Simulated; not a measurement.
# Mg_i (void) in AlN (F-43m), charge 0

One charge state (0) of a interstitial in AlN (F-43m), run in a cell of 54 host atoms with 1 Mg put in.

Program: an electronic-structure code. Level of theory: plane-wave PAW DFT, r2SCAN; relaxation and single points of a defect supercell. Results are calculated unless marked as measured.

## (1) The starting structure

The cell holds 55 atoms: 27 Al, 27 N and 1 Mg. Its edges and angles: a = 9.269 Å, b = 9.269 Å, c = 9.269 Å, α = 60.0°, β = 60.0°, γ = 60.0°. It derives from AlN (space group F-43m). Nearest the centre at fractional (0.167, 0.833, 0.833): Mg55 at 0.00 Å, N18 at 1.89 Å, N36 at 1.89 Å, N14 at 1.89 Å, N6 at 1.89 Å, Al35 at 2.18 Å, Al31 at 2.18 Å, Al23 at 2.18 Å.

Coordinates:

```xyz
55
Lattice="0.0000 6.5542 6.5542 6.5542 0.0000 6.5542 6.5542 6.5542 0.0000" Properties=species:S:1:pos:R:3 pbc="T T T"
Al    0.0000    0.0000    0.0000
N     1.0924    1.0924    1.0924
Al    2.1847    2.1847    0.0000
N     3.2771    3.2771    1.0924
Al    4.3695    4.3695    0.0000
N     5.4618    5.4618    1.0924
Al    2.1847    0.0000    2.1847
N     3.2771    1.0924    3.2771
Al    4.3695    2.1847    2.1847
N     5.4618    3.2771    3.2771
Al    6.5542    4.3695    2.1847
N     7.6466    5.4618    3.2771
Al    4.3695    0.0000    4.3695
N     5.4618    1.0924    5.4618
Al    6.5542    2.1847    4.3695
N     7.6466    3.2771    5.4618
Al    8.7389    4.3695    4.3695
N     9.8313    5.4618    5.4618
Al    0.0000    2.1847    2.1847
N     1.0924    3.2771    3.2771
Al    2.1847    4.3695    2.1847
N     3.2771    5.4618    3.2771
Al    4.3695    6.5542    2.1847
N     5.4618    7.6466    3.2771
Al    2.1847    2.1847    4.3695
N     3.2771    3.2771    5.4618
Al    4.3695    4.3695    4.3695
N     5.4618    5.4618    5.4618
Al    6.5542    6.5542    4.3695
N     7.6466    7.6466    5.4618
Al    4.3695    2.1847    6.5542
N     5.4618    3.2771    7.6466
Al    6.5542    4.3695    6.5542
N     7.6466    5.4618    7.6466
Al    8.7389    6.5542    6.5542
N     9.8313    7.6466    7.6466
Al    0.0000    4.3695    4.3695
N     1.0924    5.4618    5.4618
Al    2.1847    6.5542    4.3695
N     3.2771    7.6466    5.4618
Al    4.3695    8.7389    4.3695
N     5.4618    9.8313    5.4618
Al    2.1847    4.3695    6.5542
N     3.2771    5.4618    7.6466
Al    4.3695    6.5542    6.5542
N     5.4618    7.6466    7.6466
Al    6.5542    8.7389    6.5542
N     7.6466    9.8313    7.6466
Al    4.3695    4.3695    8.7389
N     5.4618    5.4618    9.8313
Al    6.5542    6.5542    8.7389
N     7.6466    7.6466    9.8313
Al    8.7389    8.7389    8.7389
N     9.8313    9.8313    9.8313
Mg   10.9236    6.5542    6.5542
```

Screening for the image-charge correction: ε∞ = 4.64, ε0 = 8.51, computed on the host (DFPT, PBEsol, on the r2SCAN cell), and a cell off the functional's own equilibrium shifts the ionic part.

The cell's shortest repeat is 9.3 Å.

## (2) Geometry, r2SCAN

Random displacements of about 0.05 Å break the site symmetry at the start, so that the relaxation can reach a distorted minimum if there is one. Forces are taken at one point at (¼, ¼, ¼).

Contents of q0.relax/input.yaml:

```yaml
crystal:
  lattice:
    - [0.0, 2.18472995, 2.18472995]
    - [2.18472995, 0.0, 2.18472995]
    - [2.18472995, 2.18472995, 0.0]
  atoms:
    - { symbol: Al, position: [0.0, 0.0, 0.0] }
    - { symbol: "N", position: [0.25, 0.25, 0.25] }
  supercell: [3, 3, 3]
  defects:
    - { interstitial: { symbol: Mg, position: [0.166667, 0.833333, 0.833333] } }
basis:
  ecutwfc: 500
  xc_grid: 2
hamiltonian:
  xc: r2scan
  pseudopotentials: { kind: paw, paw: { folder: soft_1 } }
kpoints:
  mp_grid: { grid: [1, 1, 1], shift: [0.25, 0.25, 0.25] }
scf:
  occupations: { method: fixed }
  max_iter: 60
output:
  forces: true
  charged_corrections: { epsilon: 4.64, static_epsilon: 8.51 }
relax:
  f_tol: 0.02
  max_steps: 80
  random_displacement: { amplitude: 0.05, seed: 1285 }
checkpoint:
  write: "../q0.relax.run"
  compress: false
  write_wavefunctions: true
  write_every: 100000
```

Command:

```console
dft run input.yaml --threads 4 --pin off --max-ram 7536MiB --backend cpu --events-out ev --progress --plain --runs-dir out
```

Numbers of over 12 decimals in the logs are rounded to 6 here.

The log of the run:

```text
[... repeated set-up lines and file paths are left out, and long positions are rounded to six places ...]
Engine: dft, aarch64-unknown-linux-gnu
Pseudopotentials: kind: paw
Pseudopotential: Al, paw, valence charge 3, recommended cutoff 500 eV (meta_gga), soft_1/Al.paw
Pseudopotential: N, paw, valence charge 5, recommended cutoff 500 eV (meta_gga), soft_1/N.paw
Pseudopotential: Mg, paw, valence charge 10, recommended cutoff 500 eV (meta_gga), soft_1/Mg.paw
Functional definition: r2SCAN
  parameter k0 = 0.174
  parameter k1 = 0.065
  parameter a1 = 4.9479
  exchange = r2scan_x(k0 = k0, k1 = k1, a1 = a1)
  correlation = r2scan_c
Crystal: 55 atoms, lattice volume = 563.102 Å³
Basis set: ecut = 500 eV, 14331 PW (Γ), exchange–correlation on 144×144×144 points (8 copies of the dense FFT grid, shifted against one another)
Bands: 168, of which v1, the nominal top of the filled ones, is band 113 counted from 1 (112 counted from 0)
Symmetry: 1 space group operations
k-points: 1
Non-local potential: Al, projectors of the file, l = 0: 2, l = 1: 2, l = 2: 1
Non-local potential: N, projectors of the file, l = 0: 2, l = 1: 2, l = 2: 1
Non-local potential: Mg, projectors of the file, l = 0: 3, l = 1: 2, l = 2: 1
PAW form: soft (Blöchl's): semilocal exchange-correlation on the pseudo side does not see the compensation charge
PAW frozen core: Al, regenerated for the run's functional (the file was generated under x = pbe(κ = 0.804, μ = 0.219515), c = pbe(β = 0.066725))
PAW frozen core: N, regenerated for the run's functional (the file was generated under x = pbe(κ = 0.804, μ = 0.219515), c = pbe(β = 0.066725))
PAW frozen core: Mg, regenerated for the run's functional (the file was generated under x = pbe(κ = 0.804, μ = 0.219515), c = pbe(β = 0.066725))
PAW one-centre angular grid: Al, 302 points (default); XC on 160 Gauss nodes
PAW one-centre angular grid: N, 302 points (default); XC on 160 Gauss nodes
PAW one-centre angular grid: Mg, 302 points (default); XC on 224 Gauss nodes
Initial density: superposition of atomic densities (chi_scale 0.1, normalization cell, long waves kept (reshape's long-wave potential 0.31 eV rms))
Initial wavefunctions: pseudopotential atomic-orbital guess
Functional: x = r2scan, c = r2scan; τ floored in thin density (d = 2e-4 eV/Å³)
SCF iter   1: F=—  HF=-27007.841690 eV  |F-HF|=—  |Δ(HF+E_count)|=         —  Δρ=1.34e-1  dr2=1.32e2  dr2_τ=1.47e1  ethr=3.10e-3  ⟨swp⟩=5.0  Hψ=575  notcnv=0  defer=52
preconditioner: auto → Resta (q_TF=auto, 2.343 Å⁻¹)  ε∞=3.3  [insulator: Δε(μ)=0.386 eV  Ē_g=15.223 eV  n_scr=112 (ndim 8)  ℏωp=23.1 eV  f_vac=0.000  ε∞_Penn≈3.3]
SCF iter   2: F=—  HF=-26976.323575 eV  |F-HF|=—  |Δ(HF+E_count)|=    3.15e1  Δρ=4.92e-2  dr2=1.30e1  dr2_τ=2.71e0  ethr=3.10e-3  ⟨swp⟩=4.0  Hψ=381  notcnv=0  defer=52
SCF iter   3: F=—  HF=-26978.404236 eV  |F-HF|=—  |Δ(HF+E_count)|=    2.08e0  Δρ=2.73e-2  dr2=5.09e0  dr2_τ=1.72e-1  ethr=3.10e-3  ⟨swp⟩=3.0  Hψ=212  notcnv=0  defer=53
SCF iter   4: F=—  HF=-26978.405990 eV  |F-HF|=—  |Δ(HF+E_count)|=   1.75e-3  Δρ=1.37e-2  dr2=1.90e0  dr2_τ=6.23e-2  ethr=2.25e-3  ⟨swp⟩=2.0  Hψ=178  notcnv=0  defer=53
SCF iter   5: F=—  HF=-26978.358179 eV  |F-HF|=—  |Δ(HF+E_count)|=   4.78e-2  Δρ=4.33e-3  dr2=1.93e-1  dr2_τ=4.28e-3  ethr=8.39e-4  ⟨swp⟩=2.0  Hψ=125  notcnv=0  defer=53
SCF iter   6: F=—  HF=-26978.351163 eV  |F-HF|=—  |Δ(HF+E_count)|=   7.02e-3  Δρ=1.43e-3  dr2=1.35e-2  dr2_τ=8.51e-4  ethr=8.55e-5  ⟨swp⟩=2.0  Hψ=203  notcnv=0  defer=53
SCF iter   7: F=—  HF=-26978.354774 eV  |F-HF|=—  |Δ(HF+E_count)|=   3.61e-3  Δρ=7.38e-4  dr2=4.61e-3  dr2_τ=3.01e-4  ethr=5.98e-6  ⟨swp⟩=2.0  Hψ=233  notcnv=0  defer=53
SCF iter   8: F=—  HF=-26978.354670 eV  |F-HF|=—  |Δ(HF+E_count)|=   1.05e-4  Δρ=1.78e-4  dr2=2.83e-4  dr2_τ=1.33e-5  ethr=2.04e-6  ⟨swp⟩=2.0  Hψ=279  notcnv=0  defer=53
SCF iter   9: F=—  HF=-26978.354730 eV  |F-HF|=—  |Δ(HF+E_count)|=   6.00e-5  Δρ=4.82e-5  dr2=1.59e-5  dr2_τ=1.01e-6  ethr=1.25e-7  ⟨swp⟩=2.0  Hψ=232  notcnv=0  defer=53
SCF iter  10: F=-26978.354732 eV  HF=-26978.354736 eV  |F-HF|=3.15e-6  |Δ(HF+E_count)|=   5.94e-6  Δρ=2.83e-5  dr2=7.39e-6  dr2_τ=3.69e-7  ethr=4.42e-9  ⟨swp⟩=4.0  Hψ=507  notcnv=0
SCF 1 converged in 10 iterations: F = -26978.354732 eV  dr2 = 7.39e-6
  greatest PAW one-centre occupation: 1.000 electrons in one spin orbital (limit 2), on the Mg atom at site 54 (counted from 0), in its partial waves of l = 0
relax step   1: F+E_penalty+E_count = -26978.35473240 eV  Δ(F+E_penalty+E_count) = +0.000e0 eV  max|allowed force component| = 5.964e0 eV/Å  Δτ_max = 0.0000 Å  (10 SCF iters, dr2 threshold 1.00e-5 eV, accepted)
[... the SCF cycles and remarks between the steps are left out from here to the last step ...]
relax step   2: F+E_penalty+E_count = -26981.60244258 eV  Δ(F+E_penalty+E_count) = -3.248e0 eV  max|allowed force component| = 2.936e0 eV/Å  Δτ_max = 0.1154 Å  (7 SCF iters, dr2 threshold 1.00e-4 eV, accepted)
relax step   3: F+E_penalty+E_count = -26982.37630790 eV  Δ(F+E_penalty+E_count) = -7.739e-1 eV  max|allowed force component| = 1.609e0 eV/Å  Δτ_max = 0.1671 Å  (7 SCF iters, dr2 threshold 1.00e-4 eV, accepted)
relax step   4: F+E_penalty+E_count = -26982.85899813 eV  Δ(F+E_penalty+E_count) = -4.827e-1 eV  max|allowed force component| = 3.760e-1 eV/Å  Δτ_max = 0.1010 Å  (6 SCF iters, dr2 threshold 1.00e-4 eV, accepted)
relax step   5: F+E_penalty+E_count = -26982.91267524 eV  Δ(F+E_penalty+E_count) = -5.368e-2 eV  max|allowed force component| = 2.165e-1 eV/Å  Δτ_max = 0.0309 Å  (5 SCF iters, dr2 threshold 8.84e-6 eV, accepted)
relax step   6: F+E_penalty+E_count = -26982.92714728 eV  Δ(F+E_penalty+E_count) = -1.447e-2 eV  max|allowed force component| = 1.035e-1 eV/Å  Δτ_max = 0.0225 Å  (5 SCF iters, dr2 threshold 2.93e-6 eV, accepted)
relax step   7: F+E_penalty+E_count = -26982.93272342 eV  Δ(F+E_penalty+E_count) = -5.576e-3 eV  max|allowed force component| = 8.002e-2 eV/Å  Δτ_max = 0.0102 Å  (5 SCF iters, dr2 threshold 2.45e-6 eV, accepted)
relax step   8: F+E_penalty+E_count = -26982.93455166 eV  Δ(F+E_penalty+E_count) = -1.828e-3 eV  max|allowed force component| = 3.343e-2 eV/Å  Δτ_max = 0.0078 Å  (5 SCF iters, dr2 threshold 1.46e-6 eV, accepted)
SCF iter   1: F=—  HF=-26982.934942 eV  |F-HF|=—  |Δ(HF+E_count)|=         —  Δρ=1.73e-4  dr2=2.56e-4  dr2_τ=3.30e-4  ethr=1.36e-6  ⟨swp⟩=4.0  Hψ=319  notcnv=0  defer=53
SCF iter   2: F=—  HF=-26982.934905 eV  |F-HF|=—  |Δ(HF+E_count)|=   3.67e-5  Δρ=7.67e-5  dr2=3.85e-5  dr2_τ=1.84e-6  ethr=1.13e-7  ⟨swp⟩=2.0  Hψ=286  notcnv=0  defer=51
SCF iter   3: F=—  HF=-26982.934662 eV  |F-HF|=—  |Δ(HF+E_count)|=   2.43e-4  Δρ=2.74e-5  dr2=3.74e-6  dr2_τ=5.35e-7  ethr=1.70e-8  ⟨swp⟩=2.0  Hψ=198  notcnv=0  defer=51
SCF iter   4: F=—  HF=-26982.934662 eV  |F-HF|=—  |Δ(HF+E_count)|=   4.80e-8  Δρ=8.11e-6  dr2=3.69e-7  dr2_τ=2.81e-8  ethr=1.65e-9  ⟨swp⟩=2.0  Hψ=213  notcnv=0  defer=51
SCF iter   5: F=-26982.934662 eV  HF=-26982.934662 eV  |F-HF|=2.30e-8  |Δ(HF+E_count)|=   7.62e-8  Δρ=2.93e-6  dr2=4.65e-8  dr2_τ=8.10e-9  ethr=4.42e-11  ⟨swp⟩=4.0  Hψ=507  notcnv=0
SCF 9 converged in 5 iterations: F = -26982.934662 eV  dr2 = 4.65e-8
relax step   9: F+E_penalty+E_count = -26982.93466247 eV  Δ(F+E_penalty+E_count) = -1.108e-4 eV  max|allowed force component| = 1.588e-2 eV/Å  Δτ_max = 0.0016 Å  (5 SCF iters, accepted)
NSCF: frozen V_eff on 1 k-points
the band table was solved once a step of the walk had ended and its energy, with any forces and stress, was formed, with the checks that follow a solve (992 applications of the Hamiltonian). They found nothing against the state; [...]
iter 1 solved again at ethr=2.07e-11 eV; its pass at ethr=3.10e-3 eV (dr2=4.67e-8 eV) is discarded
SCF iter   1: F=—  HF=-26982.934662 eV  |F-HF|=—  |Δ(HF+E_count)|=         —  Δρ=2.93e-6  dr2=4.65e-8  dr2_τ=8.10e-9  ethr=2.07e-11  ⟨swp⟩=1.0  Hψ=470  notcnv=0
SCF iter   2: F=-26982.934662 eV  HF=-26982.934662 eV  |F-HF|=1.56e-9  |Δ(HF+E_count)|=   4.63e-9  Δρ=9.77e-7  dr2=5.90e-9  dr2_τ=1.21e-9  ethr=2.06e-11  ⟨swp⟩=3.0  Hψ=394  notcnv=0
SCF 10 converged in 2 iterations: F = -26982.934662 eV  dr2 = 5.90e-9
NSCF: frozen V_eff on 1 k-points
the band table was solved once a step of the walk had ended and its energy, with any forces and stress, was formed, with the checks that follow a solve (653 applications of the Hamiltonian). They found nothing against the state; [...]
SCF converged after 2 iterations
Free energy (F): -26982.934662 eV
Harris-Foulkes:  -26982.934662 eV  (|F-HF|=1.56e-9)
Internal energy: -26982.934662 eV  (E = F + TS)
E sigma→0 (E₀):  -26982.934662 eV
Fermi energy:    11.123789 eV
--- Per-component energies (eV) ---
  E_band       = 41.267512
  E_kinetic    = 4362.232573
  E_local      = -7766.508508  (includes V_loc(G=0)·N_el)
  E_nonlocal   = 1374.340551
  E_hartree    = 2923.309705
  E_xc         = -2633.255416
  E_vxc        = -3230.218907  (∫ρ·V_xc dr)
  E_paw        = -16637.837481  (= ΣΔE_a)
  E_vpaw       = -717.559019  (= ΣTr[D̂ρ^β])
  E_aug_tail   = -0.000166  (compensation charges beyond the density's cutoff)
  E_vtau       = 172.361034  (kinetic-family band-sum trace: ∫τ·v_τ [+ j·A + Jᵃ·Aᵃ] dr)
  E_ewald      = -8602.768545
  E_core_change = -2.447376  (= ΣΔE_core)
  E_smearing   = -0.000000  (= −TS)
  E_closure    = 0.000000  (closes the sum)
  Σ components = -26982.934662   (vs F -26982.934662, Δ=0.00e0)
--- Forces (eV/Å), atoms counted from 1 ---
  atom   1  Al     0.00472595     0.00274145     0.00049885
  atom   2  N     -0.00402208    -0.00395428    -0.00039261
  [... 2 atoms left out ...]
  atom   5  Al     0.00037085    -0.00129475     0.00303395
  atom   6  N      0.00443053    -0.00629451     0.00577407
  [... 6 atoms left out ...]
  atom  13  Al     0.00874379    -0.00726469    -0.00169449
  atom  14  N      0.00011230    -0.00424022     0.00240510
  [... 3 atoms left out ...]
  atom  18  N      0.00260043     0.00213322     0.00126146
  [... 4 atoms left out ...]
  atom  23  Al     0.00159279    -0.00144638     0.00241551
  [... 7 atoms left out ...]
  atom  31  Al     0.00778986    -0.00867778     0.01048713
  [... 3 atoms left out ...]
  atom  35  Al     0.00044829    -0.00947464     0.01243853
  atom  36  N      0.00271473    -0.00249441     0.00173400
  [... 18 atoms left out ...]
  atom  55  Mg    -0.01590817     0.00088542    -0.01120550
  max |Σ_I F_I| component: 5.62e-3 eV/Å
--- Band table (eV) ---
  k-point 0: bands = ["-68.6467", "-33.8260", "-33.8236", "-33.7491", [... 160 left out ...] "18.7480", "18.7804", "18.8762", "19.0050"]
--- Relaxed structure (9 steps of the walk, 9 accepted, 0 SCFs on fresh bases) ---
  F+E_penalty+E_count = -26982.93466247 eV   max|allowed force component| = 1.588e-2 eV/Å
  atoms:
    - { symbol: Al, position: [-0.015964, 0.013585, 0.018747] }
    - { symbol: N, position: [0.084714, 0.086213, 0.085243] }
    [... 2 atoms left out ...]
    - { symbol: Al, position: [-0.016262, 0.013590, 0.651410] }
    - { symbol: N, position: [0.083003, 0.083909, 0.750671] }
    [... 6 atoms left out ...]
    - { symbol: Al, position: [0.003522, 0.645257, 0.009069] }
    - { symbol: N, position: [0.073122, 0.762808, 0.089812] }
    [... 3 atoms left out ...]
    - { symbol: N, position: [0.074157, 0.762871, 0.741789] }
    [... 4 atoms left out ...]
    - { symbol: Al, position: [0.351160, 0.013533, 0.651694] }
    [... 7 atoms left out ...]
    - { symbol: Al, position: [0.341977, 0.644637, 0.009666] }
    [... 3 atoms left out ...]
    - { symbol: Al, position: [0.341416, 0.645256, 0.671164] }
    - { symbol: N, position: [0.422160, 0.762775, 0.740778] }
    [... 18 atoms left out ...]
    - { symbol: Mg, position: [0.167310, 0.831421, 0.834980] }
```

The job ended after 63 s (4 threads of Arm Neoverse V2, shared host; peak memory 1.2 GiB).

Relaxation path:

```tsv
step	energy less that of the first step (eV)	largest force component (eV/Å)
1	0.0000	5.9637
2	-3.2477	2.9360
3	-4.0216	1.6086
4	-4.5043	0.3760
5	-4.5579	0.2165
6	-4.5724	0.1035
7	-4.5780	0.0800
8	-4.5798	0.0334
9	-4.5799	0.0159
```

The atoms that moved most (Å, from the sites as typed, ahead of the random displacement, the mean shift of all atoms taken out):

```tsv
atom	dx	dy	dz	length
Al5	-0.017	-0.207	-0.018	0.209
Al23	-0.016	0.018	0.205	0.207
Al1	0.205	0.018	-0.016	0.207
Al25	0.099	-0.103	0.099	0.174
Al31	-0.088	0.119	-0.088	0.172
Al35	-0.117	0.082	-0.087	0.168
Al13	-0.087	0.082	-0.117	0.168
N26	-0.026	0.121	-0.026	0.127
```

The largest force component ends at 0.0159 eV/Å, within the tolerance of 0.02 eV/Å. The energy fell by 4.58 eV, counted from the randomly displaced start.

Neighbours of Mg55 at the end:

```tsv
atom	distance (Å)
N6	1.911
N14	1.933
N36	1.933
N18	1.934
Al31	2.292
Al13	2.296
Al35	2.296
Al1	2.398
Al23	2.399
Al5	2.406
```

(Continued in part 2 of 2.)

[Logs are printed without paths, hosts, clocks, repeated set-up lines and the standing remarks that a program may print on its own settings, such as how far it seeks lower states.]

[Hosts, paths, dates, database ids (printed as entryN), source tags and the programs' standing remarks are cut or masked in the printed files.]

[A defect's name tells the site on which it was built; relaxed atoms can leave that site.]

[For some hosts the program warned that the k-mesh of the response run may be too coarse for force constants and the static dielectric constant; such warnings are not shown here.]
